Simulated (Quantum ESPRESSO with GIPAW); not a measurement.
# BaTiO3: NMR parameters from first principles

Wanted: NMR shieldings for each site of BaTiO3.

**The experiment.** The 17O shift is 546 ppm against liquid water, in “First-principles calculations of 17O NMR chemical shielding in Pb(Zr1/2Ti1/2)O3 and Pb(Mg1/3Nb2/3)O3: linear dependence on transi” (2011; arXiv:1107.4611), quoting earlier work. The 137Ba shift is 391 ppm against aqueous Ba2+, in “NMR spectroscopy of electroceramics – Applications to lead-free perovskite oxides” (Groszewicz, Open Ceramics 5, 100083, 2021), quoting earlier work.

Program: Quantum ESPRESSO with GIPAW 8.0dev (patched build). Level of theory: DFT, PBEsol, plane-wave PAW (pslibrary 1.0.0 recipes), scalar-relativistic, GIPAW; a patched development version of the program. Results are calculated unless marked as measured.

Report form: the programs' logs are mostly left out.

## 1. Set-up

It takes space group Pm-3m (No. 221, cubic). Conventional cell: a = 4.006 Å, b = 4.006 Å, c = 4.006 Å, α = 90.00°, β = 90.00°, γ = 90.00°. Nearest to Ba lie 12 O at 2.83 Å. Ti has 6 O at 2.00 Å nearest. Nearest to O lie 2 Ti at 2.00 Å and 4 Ba at 2.83 Å. Farther neighbours and most contacts between anions are not listed.

The cell is an entry of the Crystallography Open Database.

## 2. The SCF step

First the ground state. The response equations take the occupied wavefunctions as exact, so conv_thr is set much tighter than for an energy. No empty states are asked for: the response is solved without them. The mesh has a spacing of 0.23 Å⁻¹ at most. The PAW files were made with ld1.x from the pslibrary 1.0.0 recipes, with GIPAW reconstruction switched on.

File scf.in:

```
&control
  calculation = 'scf'
  prefix = 'x'
  outdir = './tmp/'
  pseudo_dir = './'
/
&system
  ibrav = 0
  nat = 5
  ntyp = 3
  ecutwfc = 60
  ecutrho = 580
  nbnd = 20
/
&electrons
  conv_thr = 1.0d-10
  mixing_beta = 0.7
  electron_maxstep = 100
/
ATOMIC_SPECIES
  Ba 137.327 Ba.pbesol-spn-kjpaw_psl.1.0.0-gipaw.UPF
  Ti 47.867 Ti.pbesol-spn-kjpaw_psl.1.0.0-gipaw.UPF
  O 15.999 O.pbesol-n-kjpaw_psl.1.0.0-gipaw.UPF
CELL_PARAMETERS angstrom
  4.00600000 0.00000000 0.00000000
  0.00000000 4.00600000 0.00000000
  0.00000000 0.00000000 4.00600000
ATOMIC_POSITIONS crystal
  Ba 0.50000000 0.50000000 0.50000000
  Ti 0.00000000 0.00000000 0.00000000
  O 0.00000000 0.00000000 0.50000000
  O 0.00000000 0.50000000 0.00000000
  O 0.50000000 0.00000000 0.00000000
K_POINTS automatic
  7 7 7 0 0 0
```

Started as:

```
mpirun -np 4 pw.x -nk 4 -in scf.in > scf.out
```

Elapsed: 78 s, on 4 MPI ranks of Arm Neoverse V1, shared host; peak memory 0.8 GiB.

It converged in 42 cycles to an estimated accuracy of 3e-12 Ry, on 20 irreducible k-points.

## 3. GIPAW: job nmr

A uniform field breaks periodicity, so gipaw.x applies it as a wave of small q and takes the limit. It solves for the first-order states, builds the induced current and gets the field at each nucleus by Biot–Savart; the PAW spheres add what the smooth waves miss near the nuclei. pawproj makes the reconstruction use the PAW data sets' own projectors.

File nmr.in:

```
&inputgipaw
  job = 'nmr'
  prefix = 'x'
  tmp_dir = './tmp/'
  restart_mode = 'from_scratch'
  verbosity = 'low'
  q_gipaw = 0.01
  spline_ps = .true.
  conv_threshold = 1.0d-11
  use_nmr_macroscopic_shape = .false.
  pawproj(1) = .true.
  pawproj(2) = .true.
  pawproj(3) = .true.
/
```

Started as:

```
mpirun -np 4 gipaw.x -in nmr.in > nmr.out
```

It took 4.9 min on 4 MPI ranks; peak memory 0.56 GiB.

The f-sum rule is met to 0.0089 of 41.7 (0.02 %). Converged shieldings require that this miss be small, but a small miss does not prove them. This build smooths some augmentation functions of the files as it reads them, which, it says, moves results; by how much was not measured here.

From the symmetric part of each tensor, with principal values σ11 ≤ σ22 ≤ σ33: σ_iso is their mean, the span is σ33 − σ11 and the skew 3(σ_iso − σ22)/span. (gipaw.x prints an anisotropy in another convention.)

| site | atom no. | atoms in cell | σ_iso (ppm) | span (ppm) | skew |
| --- | --- | --- | --- | --- | --- |
| Ba | 1 | 1 | 4772 | 0 | - |
| Ti | 2 | 1 | -403 | 0 | - |
| O | 3 | 3 | -362.3 | 477.3 | 1.00 |

The macroscopic shape term is switched off. For a spherical sample the valence susceptibility of this run would add about 4 ppm to every site, a rough estimate, since the susceptibility converges slowly and lacks part of the PAW terms. Differences within the crystal don't depend on it, but shieldings of different compounds can't be compared to better than a few ppm without it.

Ba and Ti sit on cubic site symmetry, where the tensor must be isotropic. An axis of order three or more runs through O, so two principal values coincide and the skew is ±1. In this run the largest span is that of O (site symmetry 4/mmm), with principal values -521.4, -521.4 and -44.1 ppm.

How the isotropic values are made up (ppm). The core part is that of the free atom's core; bare is the current of the smooth valence states; the last two are what the PAW spheres add to the diamagnetic and the paramagnetic current:

| site | core | bare | reconstruction, dia | reconstruction, para |
| --- | --- | --- | --- | --- |
| Ba | 6128.2 | 97.0 | -38.5 | -1414.8 |
| Ti | 1408.3 | -281.6 | 14.0 | -1543.8 |
| O | 270.5 | -112.3 | 17.3 | -537.9 |

17O also has a quadrupolar coupling here. It is not given: on PAW files the efg job of this gipaw.x leaves out the augmentation charge of neighbouring atoms and can miss by tens of per cent.

## 4. NMR parameters by site

Covalently bonded atoms count as neighbours within 1.18 times the sum of their radii. Otherwise a cation's neighbours lie within 1.2 times its shortest bond (1.3 for large cations, each anion's radius taken off where they differ), and an anion's are the cations that count it.

| site | atom no. | atoms in cell | surroundings | bonds (Å) | σ_iso (ppm) |
| --- | --- | --- | --- | --- | --- |
| Ba | 1 | 1 | BaO12 | 2.833 | 4772 |
| Ti | 2 | 1 | TiO6 | 2.003 | -403 |
| O | 3 | 3 | bound to Ti2Ba4 | 2.00 to 2.83 | -362.3 |

## 5. Against experiment

Without a fitted line the measured shift still tests the calculation: for an exact theory σ + δ is one number for all compounds of a nucleus, up to the shape term, which is left out of σ and differs by some ppm between compounds.

| nucleus, site | σ_iso (ppm) | measured δ (ppm) | σ + δ (ppm) | σ + δ of other compounds, same level |
| --- | --- | --- | --- | --- |
| 17O, O | -362.3 | 546 | 183.7 | TiO2 204.1, CaO 128.7, BaO 133.9, SrO 152.9 |
| 137Ba, Ba | 4772 | 391 | 5163 | BaO 5115 |

## 6. What came out

```yaml
17o_shielding_without_shape_term: -362.3 ppm
137ba_shielding_without_shape_term: 4772 ppm
47ti_shielding_without_shape_term: -403 ppm
```

What this shows: 17O has one site (bound to Ti2Ba4), with isotropic shielding -362.3 ppm (shape term left out). A shift needs a reference, δ = σ_ref − σ, fixed on measured compounds; for 17O of this kind at this level too few were at hand, or they scattered too widely about a line, so none is given. For 17O, σ + δ is 183.7 ppm here and 154.9 ppm on average over 4 other sites: with that reference and slope one the shift would be off by -28.8 ppm, but those sites themselves spread over 75 ppm, so no one reference serves this kind. For 137Ba, σ + δ is 5163 ppm here and 5115 ppm in BaO: with that reference and slope one the shift would be off by -48 ppm. No sound run at another cutoff or mesh is at hand, so convergence rests on the f-sum rule and on experience with these files. Spin-orbit coupling is missing, which matters for Ba. The scalar-relativistic files are used with non-relativistic response operators, which weighs most on the heavy atoms' own shieldings. This build of gipaw.x prints that it is not audited and that its numbers are no references by themselves. It also reports spline_ps as false although the input sets it; why was not traced. pw.x warned of eigenvalues not converged in some cycles of 7 ground-state runs, which then met the threshold.

[Logs are printed without paths, hosts, clocks, repeated set-up lines and the standing remarks that a program may print on its own settings, such as how far it seeks lower states.]

[Hosts, paths, dates, database ids (printed as entryN), source tags and the programs' standing remarks are cut or masked in the printed files.]

[Where no reference line passes its bar on scatter, no shift is given, so a measured shift of this compound may stand uncompared.]
